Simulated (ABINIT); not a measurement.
An input for ABINIT 10.8.3 (CaS (Oldhamite)):

```
acell 3*1.0 Angstrom
rprim 
  -0.000000000000 2.843000000000 2.843000000000
  2.843000000000 0.000000000000 2.843000000000
  2.843000000000 2.843000000000 0.000000000000
ntypat 2
znucl 20 16
natom 2
typat 1 2
xred 
  0.000000000000 0.000000000000 0.000000000000
  0.500000000000 0.500000000000 0.500000000000
pp_dirpath "pseudos"
pseudos "Ca.upf, S.upf"
ecut 28
ngkpt 4 4 4
nshiftk 1
shiftk 0 0 0
kptopt 1
chksymbreak 0
istwfk *1
occopt 1
irdwfk 1
optdriver 4
nband 180
gwcalctyp 0
ecutsigx 28
symsigma 0
nkptgw 2
kptgw 
  0.0000000000 0.0000000000 0.0000000000
  0.5000000000 0.5000000000 0.0000000000
bdgw 
  6 11
  7 10
ecuteps 8
irdscr 1
ppmodel 1
indata_prefix "in"
outdata_prefix "out"
tmpdata_prefix "tmp"
```

The database entry behind the starting cell differs from later determinations by our own check (0.1 to 0.3 % short, probably kX units), so it need not match the best structure at ambient conditions.

```sh
OMP_NUM_THREADS=1 mpirun -n 8 abinit run.abi > log
```

Q: Estimate wall time and host memory on 8 MPI ranks of AMD EPYC 9R45, shared host.

It took 49 s; on shared hardware allow 24 s to 97 s. Peak host memory was 1.6 GiB.

[Paths, hosts, dates, memory and timing lines, banners, echoed tables and standing remarks are left out of the program output.]

[Logs are printed without paths, hosts, clocks, repeated set-up lines and the standing remarks that a program may print on its own settings, such as how far it seeks lower states.]

[Runs of the session that timed out or met a known fault of the program may be left out.]

[Hosts, paths, dates, database ids (printed as entryN), source tags and the programs' standing remarks are cut or masked in the printed files.]

[G0W0 gaps are taken among the corrected bands and points alone; a level outside them can change the order at an edge.]

[Where the unnamed code stands beside ABINIT at settings called matched, ABINIT's density can come from a denser mesh and the files from another edition; pairs whose starting gaps differed by over 0.03 eV were left out, so agreement reads better than it is.]
